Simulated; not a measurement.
# Calculated records

### CeCuSi: unfolded bands

Symmetry: P6_3/mmc, No. 194, hexagonal system. Conventional cell: a = 4.219 Å, b = 4.219 Å, c = 7.955 Å, α = 90.00°, β = 90.00°, γ = 120.00°. Ce has 6 Cu at 3.14 Å and 6 Si at 3.14 Å nearest. Nearest to Cu lie 3 Si at 2.44 Å and 6 Ce at 3.14 Å. Nearest to Si lie 3 Cu at 2.44 Å and 6 Ce at 3.14 Å. Farther neighbours are not listed.

```xyz
6
Lattice="4.2194 0.0000 0.0000 -2.1097 3.6541 0.0000 0.0000 0.0000 7.9548" Properties=species:S:1:pos:R:3 pbc="T T T"
Ce    0.0000    0.0000    3.9774
Ce    0.0000    0.0000    0.0000
Cu    2.1097    1.2180    1.9887
Cu    0.0000    2.4361    5.9661
Si    2.1097    1.2180    5.9661
Si    0.0000    2.4361    1.9887
```

```yaml
method: DFT, LDA+U, plane-wave PAW, default files, scalar-relativistic
program: unnamed code
settings: cutoff 420 eV, 12×12×4 k-mesh, Fermi-Dirac occupations, smearing width 0.05 eV, collinear spin, photon energies (21.2, 40.8, 1486.7, 5414.7, 9251.7) eV, gaussian fwhm 0.1 eV, lorentzian fwhm at zero 0.2 eV, lorentzian slope 0.03 eV per eV, sample temperature 300 K, light linear, emission gaussian fwhm 0.8 eV, DOS k mesh 12×12×6, DOS method tetrahedron, spectral half width 0.05 eV, supercell matrix ([1, 0, 0], [0, 1, 0], [0, 0, 2]), primitive lattice ([4.2194, 0.0, 0.0], [-2.1097, 3.654108, 0.0], [0.0, 0.0, 3.9774]) Å, paw, starting moments 1 1 0.6 0.6 0 0 μB
cost: 1 run, 84 s in all on 4 threads of Intel Xeon Platinum 8375C at 2.90GHz (Ice Lake), shared host (the runs of this entry)
notes: In doubt: a part-filled 4f shell, where there is one, can sit in one of many states, so energies may not be the lowest and differences between runs may mislead; derivatives with an open 4f shell can jump between states, which bears on forces and vibrations. The run is spin-polarised, with a total moment of 2.08 μB a cell (absolute 2.15). The program’s warnings: filled band counts differ across k points, given moment on shells and open shell order search. At 1486.7 eV the valence spectrum has its highest listed peaks within 13 eV at 1.9 eV (Ce 4f) and 3.2 eV (Cu 3d), and the deeper Ce 5p line at 17.1 eV is higher still (without the spin–orbit splitting that a measurement shows). Band theory can’t give the multiplets or the screened and unscreened peaks that open f shells show in photoemission, so the f part is a rough guide. Spin–orbit coupling is left out, which matters for the heavy atoms here.
least_gap_of_the_main_run_on_its_meshes_and_path: under 0.05 eV or none
weight_of_the_stored_levels_near_the_edges_6_ev_each_way_at_most_held_by_levels_of_under_half_a_state: 20 %, in 9.7 levels a point
strongest_listed_peak_within_13_ev_of_the_zero_at_1486p7_ev: 3.2 eV binding, mostly Cu 3d
strongest_listed_peak_within_13_ev_of_the_zero_at_21p2_ev: 3.2 eV binding, mostly Cu 3d
ce_4f_centre_of_the_filled_part: -1.97 eV (1.1 states an atom)
```

In CeCuSi, 41 % of the unfolded weight of the stored levels near the edges (6 eV each way at most) lies in levels of weight 0.8 or more, which follow one band of the small cell, and 20 % in levels under 0.5 (counting the strongest levels, 40 or so a point); close or degenerate levels can share a band's weight without a visible splitting, and the cell has no clear gap on its mesh. At 21.2 eV the valence spectrum has its highest listed peaks within 10.8 eV at 0.7 eV (Ce 5d), 1.6 eV (Ce 5d), 3.2 eV (Cu 3d) and 7.4 eV (Ce 5d).

[Logs are printed without paths, hosts, clocks, repeated set-up lines and the standing remarks that a program may print on its own settings, such as how far it seeks lower states.]

[Hosts, paths, dates, database ids (printed as entryN), source tags and the programs' standing remarks are cut or masked in the printed files.]

[Maps of the electrostatic potential energy from the program leave out the sawtooth potential of an applied field or a dipole correction, so their vacuum need not be flat; work functions include it.]
